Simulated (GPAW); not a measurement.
## TlBr: convergence and level of theory in optics

How far do the settings move the optical read-outs of TlBr?

Method: DFT, LDA, plane-wave PAW (GPAW data sets), scalar-relativistic, RPA, optical limit, in GPAW 26.7.0.

### 1. The structure

Symmetry: Pm-3m, No. 221, cubic system. Conventional cell: a = 3.980 Å, b = 3.980 Å, c = 3.980 Å, α = 90.00°, β = 90.00°, γ = 90.00°. Tl has 8 Br at 3.45 Å nearest. Br has 8 Tl at 3.45 Å nearest. Farther neighbours and most contacts between anions are not listed.

As a file:

```
Tl Br
1.0
     3.98000    0.00000    0.00000
     0.00000    3.98000    0.00000
     0.00000    0.00000    3.98000
Tl Br
1 1
Cartesian
  0.0000 0.0000 0.0000
  1.9900 1.9900 1.9900
```

### 2. Ground state

First the ground state: is it a metal or has it a gap?

This step: DFT, LDA, plane-wave PAW (GPAW data sets), scalar-relativistic, ground state (GPAW 26.7.0).

File gs.py:

```python
from ase import Atoms
from ase.dft.bandgap import bandgap
from gpaw import GPAW, PW, FermiDirac

atoms = Atoms(['Tl', 'Br'],
              cell=[[3.980000000000, 0.000000000000, 0.000000000000],
                    [0.000000000000, 3.980000000000, 0.000000000000],
                    [0.000000000000, 0.000000000000, 3.980000000000]],
              scaled_positions=[[0.000000000000, 0.000000000000, 0.000000000000],
                                [0.500000000000, 0.500000000000, 0.500000000000]],
              pbc=[True, True, True])
atoms.calc = GPAW(mode=PW(450), xc='LDA', kpts={'size': (6, 6, 6), 'gamma': True},
                  occupations=FermiDirac(0.05), maxiter=150, txt='gs.txt')
print('energy (eV)', atoms.get_potential_energy())
print('Fermi level (eV)', atoms.calc.get_fermi_level())
print('valence electrons', atoms.calc.get_number_of_electrons())
print('gap (eV)', bandgap(atoms.calc, output=None)[0])
print('direct gap (eV)', bandgap(atoms.calc, direct=True, output=None)[0])
atoms.calc.write('gs.gpw')
```

On the command line:

```sh
> OMP_NUM_THREADS=1 python gs.py
```

Numbers of over 12 decimals in the logs are rounded to 6 here.

Output:

```text
__  _  _
 | _ |_)|_||  |
 |__||  | ||/\| - 26.7.0

Versions:
  Python: 3.12.14
  ASE:    3.29.0
  Numpy:  2.5.5
  Scipy:  1.18.1
  Libxc:  7.0.0

Input parameters:
  mode=PW(ecut=450.000000),
  kpts=MonkhorstPack(size=(6, 6, 6), gamma=True),
  maxiter=150,
  occupations=Occupations(name='fermi-dirac', width=0.05, fixmagmom=False),
  xc=XC(name='LDA')

Diagonalizing LCAO Hamiltonian
Converting LCAO to pw mode
[...]
|          2 |        -7.227 |     2.000 |
|          3 |        -7.050 |     2.000 |
[...]
|         11 |         9.844 |     0.000 |
|         12 |         9.844 |     0.000 |

Gap: 1.627 eV
Transition (v -> c):
  (s=0, k=10, n=9, [0.50, 0.00, 0.00]) -> (s=0, k=10, n=10, [0.50, 0.00, 0.00])
No difference between direct/indirect transitions

--- standard output ---
energy (eV) -6.724197
Fermi level (eV) 3.623550
valence electrons 20.0
gap (eV) 1.627456
direct gap (eV) 1.627456
[key lines of the parts left out:]
Converged in 8 steps
Free energy:      -6.724197
dipole moment: (-16.544545, -16.544545, -16.544545)  # |e|*Ang
```

The job ended after 3.9 s (1 thread of Arm Neoverse V2, shared host; peak memory 0.14 GiB).

This step gave:

- energy: -6.724 eV
- Fermi energy: 3.624 eV
- gap on the k-mesh: 1.627 eV
- direct gap on the mesh: 1.627 eV
- electrons: 20

There is a gap, 1.63 eV on this mesh (points off the mesh can give less), so no carriers' term is needed.

### 3. Bands for the response

At the fixed density, many empty bands are solved on the mesh of the response, since the spectrum sums over them.

This step: DFT, LDA, plane-wave PAW (GPAW data sets), scalar-relativistic, bands at fixed density (GPAW 26.7.0).

File nscf.py:

```python
from ase.dft.bandgap import bandgap
from gpaw import GPAW, FermiDirac

calc = GPAW('gs.gpw').fixed_density(kpts={'size': (10, 10, 10), 'gamma': True}, nbands=48, convergence={'bands': 42},
                                    occupations=FermiDirac(0.001), txt='nscf.txt')
print('gap (eV)', bandgap(calc, output=None)[0])
print('direct gap (eV)', bandgap(calc, direct=True, output=None)[0])
print('top band over the Fermi level (eV)', min(calc.get_eigenvalues(kpt=k)[41] for k in range(len(calc.get_ibz_k_points()))) - calc.get_fermi_level())
calc.write('full.gpw', mode='all')
```

On the command line:

```sh
> OMP_NUM_THREADS=1 python nscf.py
```

Output:

```text
Diagonalizing LCAO Hamiltonian
Converting LCAO to pw mode
convergence criteria:
- Maximum integral of absolute [eigenst]ate change: 4e-08 eV^2 / valence electron
maximum number of iterations: 150

SCF iterations
|iter     |      energy | eigst |  dens |
|iter:   1||             | +3.64 |       |
|iter:   2||             | +2.28 |       |
|iter:   3||             | +1.32 |       |
[...]
|iter:  13||             | -6.98 |       |
|iter:  14||             | -7.36 |       |
|iter:  15||             | -7.84c|       |
SCF steps: 15
  __  _  _
 | _ |_)|_||  |
 |__||  | ||/\| - 26.7.0

Versions:
  Python: 3.12.14
  ASE:    3.29.0
  Numpy:  2.5.5
  Scipy:  1.18.1
  Libxc:  7.0.0

Input parameters:
  mode=PW(ecut=450.000000),
  convergence={'bands': 42},
  gpts=array([20, 20, 20]),
  kpts=MonkhorstPack(size=(10, 10, 10), gamma=True),
  maxiter=150,
  nbands=48,
  occupations=Occupations(name='fermi-dirac', width=0.001, fixmagmom=False),
  parallel={},
  xc=XC(name='LDA')

--- standard output ---
gap (eV) 1.627456
direct gap (eV) 1.627456
top band over the Fermi level (eV) 30.891001
```

The job ended after 57 s (1 thread; peak memory 0.21 GiB).

### 4. Dielectric function, RPA

Transitions between filled and empty bands, summed over the zone, give the optical response, so mesh, band count and broadening shape it.

The induced potential is part of this response.

This step: DFT, LDA, plane-wave PAW (GPAW data sets), scalar-relativistic, RPA, optical limit (GPAW 26.7.0).

File df.py:

```python
from gpaw.response.df import DielectricFunction

df = DielectricFunction('full.gpw', frequencies={'type': 'nonlinear', 'domega0': 0.03, 'omega2': 8},
                        ecut=80,
                        eta=0.1,
                        nbands=42,
                        txt='df.txt')
for direction in ['x']:
    df.get_dielectric_function(xc='RPA', direction=direction, filename=f'df_{direction}.csv')
```

On the command line:

```sh
> OMP_NUM_THREADS=1 python df.py
```

Output:

```text
Using integrator: PointIntegrator
NonLinearFrequencyDescriptor(from 0.000 to 49.845 eV, 465 points)
Nonperiodic BCs:  [False False False]
Using integrator: PointIntegrator
NonLinearFrequencyDescriptor(from 0.000 to 49.845 eV, 465 points)
Nonperiodic BCs:  [False False False]

Calculating chi0 body with:
    Ground state adapter containing:
    Number of spins: 1
    Number of kpoints: 1000
    Number of irreducible kpoints: 56
    Number of completely occupied states: 10
    Number of partially occupied states: 10

    Linear response parametrization:
    q_c: [0.0, 0.0, 0.0]
[...]
Calculating chi0 optical extensions with:
    Ground state adapter containing:
    Number of spins: 1
    Number of kpoints: 1000
    Number of irreducible kpoints: 56
    Number of completely occupied states: 10
    Number of partially occupied states: 10

    Linear response parametrization:
    Number of frequency points: 465
    Planewave cutoff: 80.0
    Number of bands: 42
    Number of planewaves: 93
    Broadening (eta): 0.1
Integrating chi0 head and wings.

Symmetries of q_c:
    Direct symmetries (Uq -> q): 48
    Indirect symmetries (TUq -> q): 0
In total 48 allowed symmetries.

56 groups of equivalent kpoints. 94.400000% reduction.

Integral kind: spectral function wings
```

Wall time 8.7 s (1 thread); peak memory 0.4 GiB.

Read-outs, printed or worked out from the files:

- electronic dielectric constant ε∞, mean over x, y and z (by symmetry where fewer were run): 6.041
- main peak of Im epsilon, first axis: 4.822 eV

The Im ε, E ∥ x has structure finer than the step of the table below, so its rows give means over 0.5 eV, whole bins alone (the curve runs from 0 to 19.9 eV). Peaks (eV: height): 3.68: 8.50, 4.84: 12.4, 9.75: 2.72.

Values under the direct gap are tails of Lorentzian lines. Im ε, E ∥ x against photon energy; means over each step:

```tsv
photon energy (eV)	Im ε, E ∥ x
0.5	0.0311
1.0	0.0805
1.5	0.392
2.0	0.661
2.5	2.23
3.0	2.97
3.5	5.28
4.0	6.93
4.5	9.86
5.0	9.38
5.5	5.98
6.0	4.69
6.5	3.82
7.0	3.23
7.5	2.03
8.0	1.29
8.5	1.99
9.0	2.08
9.5	2.23
10.0	1.79
10.5	1.22
11.0	1.11
11.5	1.26
12.0	0.970
12.5	0.939
13.0	1.03
13.5	1.37
14.0	1.06
14.5	1.08
15.0	0.988
15.5	0.991
16.0	1.22
16.5	1.02
17.0	0.545
17.5	0.433
18.0	0.423
18.5	0.436
19.0	0.409
19.5	0.398
```

### 5. Broadening, 0.3 eV

Only the lines' width or shape changes, not the transitions.

df.py, as its differences from that of step 4:

```diff
@@ -4,3 +4,3 @@
                         ecut=80,
-                        eta=0.1,
+                        eta=0.3,
                         nbands=42,
```

On the command line:

```sh
> OMP_NUM_THREADS=1 python df.py
```

Output:

```text
Using integrator: PointIntegrator
NonLinearFrequencyDescriptor(from 0.000 to 49.845 eV, 465 points)
Nonperiodic BCs:  [False False False]
Using integrator: PointIntegrator
NonLinearFrequencyDescriptor(from 0.000 to 49.845 eV, 465 points)
Nonperiodic BCs:  [False False False]

Calculating chi0 body with:
    Ground state adapter containing:
    Number of spins: 1
    Number of kpoints: 1000
    Number of irreducible kpoints: 56
    Number of completely occupied states: 10
    Number of partially occupied states: 10

    Linear response parametrization:
    q_c: [0.0, 0.0, 0.0]
[...]
Calculating chi0 optical extensions with:
    Ground state adapter containing:
    Number of spins: 1
    Number of kpoints: 1000
    Number of irreducible kpoints: 56
    Number of completely occupied states: 10
    Number of partially occupied states: 10

    Linear response parametrization:
    Number of frequency points: 465
    Planewave cutoff: 80.0
    Number of bands: 42
    Number of planewaves: 93
    Broadening (eta): 0.3
Integrating chi0 head and wings.

Symmetries of q_c:
    Direct symmetries (Uq -> q): 48
    Indirect symmetries (TUq -> q): 0
In total 48 allowed symmetries.

56 groups of equivalent kpoints. 94.400000% reduction.

Integral kind: spectral function wings
```

It took 8.6 s on 1 thread; peak memory 0.4 GiB.

Numbers from this step:

| Item | Value |
| --- | --- |
| electronic dielectric constant ε∞, mean over x, y and z (by symmetry where fewer were run) | 6.018 |
| main peak of Im epsilon, first axis | 4.746 eV |

The Im ε has structure finer than the step of the table below, so its rows give means over 1 eV, whole bins alone (the curve runs from 0 to 19.9 eV). Peaks (eV: height): base run 3.7: 8.50, 4.8: 12.4, 9.8: 2.72; broadening, 0.3 eV 4.7: 8.97.

The runs together. The Im ε by photon energy; means over each step:

```tsv
photon energy (eV)	base run	broadening, 0.3 eV
1	0.102	0.249
2	0.880	1.13
3	3.01	3.23
4	7.61	6.77
5	9.03	7.83
6	4.52	4.63
7	3.19	3.11
8	1.53	1.82
9	2.14	2.06
10	1.73	1.72
11	1.16	1.23
12	1.06	1.08
13	1.10	1.10
14	1.15	1.13
15	1.000	1.01
16	1.17	1.07
17	0.600	0.655
18	0.414	0.458
19	0.419	0.432
```

ε∞ goes from 6.04 to 6.02 and the main peak goes from 4.82 to 4.75 eV, at about the same cost with the bands' step included (this step alone took 8.6 s, against 8.7 s).

### 6. Long-range kernel, α = 0.1 with scissors of 1.5 eV

The long-range kernel −α/q² adds an attraction of electron and hole with one typed parameter; it suits continuum excitons, not bound series.

This step: DFT, LDA, plane-wave PAW (GPAW data sets), scalar-relativistic, linear-response TDDFT with the long-range kernel, α = 0.1, optical limit (GPAW 26.7.0).

File df.py:

```python
from gpaw.response.df import DielectricFunction

df = DielectricFunction('full.gpw', frequencies={'type': 'nonlinear', 'domega0': 0.03, 'omega2': 8},
                        ecut=80,
                        eta=0.1,
                        nbands=42,
                        eshift=1.5,
                        txt='df.txt')
for direction in ['x']:
    df.get_dielectric_function(xc='LR0.1', direction=direction, filename=f'df_{direction}.csv')
```

On the command line:

```sh
> OMP_NUM_THREADS=1 python df.py
```

Output:

```text
Using integrator: PointIntegrator
NonLinearFrequencyDescriptor(from 0.000 to 49.845 eV, 465 points)
Nonperiodic BCs:  [False False False]
Using integrator: PointIntegrator
NonLinearFrequencyDescriptor(from 0.000 to 49.845 eV, 465 points)
Nonperiodic BCs:  [False False False]

Calculating chi0 body with:
    Ground state adapter containing:
    Number of spins: 1
    Number of kpoints: 1000
    Number of irreducible kpoints: 56
    Number of completely occupied states: 10
    Number of partially occupied states: 10

    Linear response parametrization:
    q_c: [0.0, 0.0, 0.0]
[...]
Calculating chi0 optical extensions with:
    Ground state adapter containing:
    Number of spins: 1
    Number of kpoints: 1000
    Number of irreducible kpoints: 56
    Number of completely occupied states: 10
    Number of partially occupied states: 10

    Linear response parametrization:
    Number of frequency points: 465
    Planewave cutoff: 80.0
    Number of bands: 42
    Number of planewaves: 93
    Broadening (eta): 0.1
Integrating chi0 head and wings.

Symmetries of q_c:
    Direct symmetries (Uq -> q): 48
    Indirect symmetries (TUq -> q): 0
In total 48 allowed symmetries.

56 groups of equivalent kpoints. 94.400000% reduction.

Integral kind: spectral function wings
```

It took 8.6 s on 1 thread; peak memory 0.4 GiB.

Read-outs, printed or worked out from the files:

| Quantity | Value |
| --- | --- |
| electronic dielectric constant ε∞, mean over x, y and z (by symmetry where fewer were run) | 5.015 |
| main peak of Im epsilon, first axis | 6.307 eV |

The Im ε has structure finer than the step of the table below, so its rows give means over 0.5 eV, whole bins alone (the curve runs from 0 to 19.9 eV). Peaks (eV: height): base run 3.68: 8.50, 4.84: 12.4, 9.75: 2.72; long-range kernel, α = 0.1 with scissors of 1.5 eV 5.17: 9.50, 6.28: 12.4, 11.25: 2.71.

The runs together. The Im ε by photon energy; means over each step:

```tsv
photon energy (eV)	base run	long-range kernel, α = 0.1 with scissors of 1.5 eV
0.5	0.0311	0.0110
1.0	0.0805	0.0234
1.5	0.392	0.0392
2.0	0.661	0.0626
2.5	2.23	0.110
3.0	2.97	0.447
3.5	5.28	0.756
4.0	6.93	2.51
4.5	9.86	3.32
5.0	9.38	6.04
5.5	5.98	7.66
6.0	4.69	10.6
6.5	3.82	9.24
7.0	3.23	5.81
7.5	2.03	4.59
8.0	1.29	3.76
8.5	1.99	3.17
9.0	2.08	1.99
9.5	2.23	1.30
10.0	1.79	2.01
10.5	1.22	2.10
11.0	1.11	2.23
11.5	1.26	1.77
12.0	0.970	1.22
12.5	0.939	1.12
13.0	1.03	1.28
13.5	1.37	0.977
14.0	1.06	0.950
14.5	1.08	1.05
15.0	0.988	1.39
15.5	0.991	1.07
16.0	1.22	1.09
16.5	1.02	0.998
17.0	0.545	1.00
17.5	0.433	1.23
18.0	0.423	1.03
18.5	0.436	0.552
19.0	0.409	0.437
19.5	0.398	0.429
```

ε∞ goes from 6.04 to 5.02 and the main peak goes from 4.82 to 6.31 eV, at about the same cost with the bands' step included (this step alone took 8.6 s, against 8.7 s). Kernel and scissors change together here, so their effects are mixed.

### 7. One more variant

In this try the input is made faulty on purpose, to show what that does.

This step: DFT, LDA, plane-wave PAW (GPAW data sets), scalar-relativistic, RPA, optical limit (GPAW 26.7.0).

File df.py:

```python
from gpaw.response.df import DielectricFunction

df = DielectricFunction('full.gpw', frequencies={'type': 'nonlinear', 'domega0': 0.03, 'omega2': 8},
                        ecut=80,
                        eta=0.1,
                        nbands=11,
                        txt='df.txt')
for direction in ['x']:
    df.get_dielectric_function(xc='RPA', direction=direction, filename=f'df_{direction}.csv')
```

On the command line:

```sh
> OMP_NUM_THREADS=1 python df.py
```

Output:

```text
Using integrator: PointIntegrator
NonLinearFrequencyDescriptor(from 0.000 to 20.694 eV, 334 points)
Nonperiodic BCs:  [False False False]
Using integrator: PointIntegrator
NonLinearFrequencyDescriptor(from 0.000 to 20.694 eV, 334 points)
Nonperiodic BCs:  [False False False]

Calculating chi0 body with:
    Ground state adapter containing:
    Number of spins: 1
    Number of kpoints: 1000
    Number of irreducible kpoints: 56
    Number of completely occupied states: 10
    Number of partially occupied states: 10

    Linear response parametrization:
    q_c: [0.0, 0.0, 0.0]
    Number of frequency points: 334
    Planewave cutoff: 80.0
    Number of bands: 11
    Number of planewaves: 93
    Broadening (eta): 0.1

Integrating chi0 body.

Symmetries of q_c:
    Direct symmetries (Uq -> q): 48
    Indirect symmetries (TUq -> q): 0
In total 48 allowed symmetries.

56 groups of equivalent kpoints. 94.400000% reduction.

Integral kind: spectral function

Calculating chi0 optical extensions with:
    Ground state adapter containing:
    Number of spins: 1
    Number of kpoints: 1000
    Number of irreducible kpoints: 56
    Number of completely occupied states: 10
    Number of partially occupied states: 10

    Linear response parametrization:
    Number of frequency points: 334
    Planewave cutoff: 80.0
    Number of bands: 11
    Number of planewaves: 93
    Broadening (eta): 0.1
Integrating chi0 head and wings.

Symmetries of q_c:
    Direct symmetries (Uq -> q): 48
    Indirect symmetries (TUq -> q): 0
In total 48 allowed symmetries.

56 groups of equivalent kpoints. 94.400000% reduction.

Integral kind: spectral function wings
```

It took 3.8 s on 1 thread; peak memory 0.35 GiB.

The run finished. A setting was moved off its sound value on purpose, so it serves as a test and not as the result.

The fault put into the input: too few bands in the response.

The base run's input doesn't have this fault.

ε∞ goes from 6.04 to 4.36 and the main peak goes from 4.82 to 4.78 eV, at about the same cost with the bands' step included (this step alone took 3.8 s, against 8.7 s).

The Im ε has structure finer than the step of the table below, so its rows give means over 0.5 eV, whole bins alone (the curve runs from 0 to 19.9 eV). Peaks (eV: height): sound run 3.68: 8.50, 4.84: 12.4, 9.75: 2.72; this run 3.68: 8.71, 4.79: 11.5.

The runs together. Table of Im ε by photon energy; means over each step:

```tsv
photon energy (eV)	sound run	this run
0.5	0.0311	0.0279
1.0	0.0805	0.0737
1.5	0.392	0.378
2.0	0.661	0.639
2.5	2.23	2.21
3.0	2.97	2.97
3.5	5.28	5.36
4.0	6.93	7.00
4.5	9.86	9.67
5.0	9.38	7.00
5.5	5.98	2.32
6.0	4.69	1.29
6.5	3.82	0.455
7.0	3.23	0.309
7.5	2.03	0.245
8.0	1.29	0.345
8.5	1.99	0.796
9.0	2.08	0.505
9.5	2.23	0.230
10.0	1.79	0.0639
10.5	1.22	0.0529
11.0	1.11	0.0326
11.5	1.26	0.0341
12.0	0.970	0.0915
12.5	0.939	0.163
13.0	1.03	0.243
13.5	1.37	0.583
14.0	1.06	0.393
14.5	1.08	0.214
15.0	0.988	0.0366
15.5	0.991	0.0499
16.0	1.22	0.0273
16.5	1.02	0.0201
17.0	0.545	0.0363
17.5	0.433	0.0261
18.0	0.423	0.0138
18.5	0.436	0.00605
19.0	0.409	0.00397
19.5	0.398	0.00401
```

(Part 1 of 2 ends here.)

[Machine, clock and banner lines and Python warnings are left out of the logs.]

[Logs are printed without paths, hosts, clocks, repeated set-up lines and the standing remarks that a program may print on its own settings, such as how far it seeks lower states.]

[Hosts, paths, dates, database ids (printed as entryN), source tags and the programs' standing remarks are cut or masked in the printed files.]
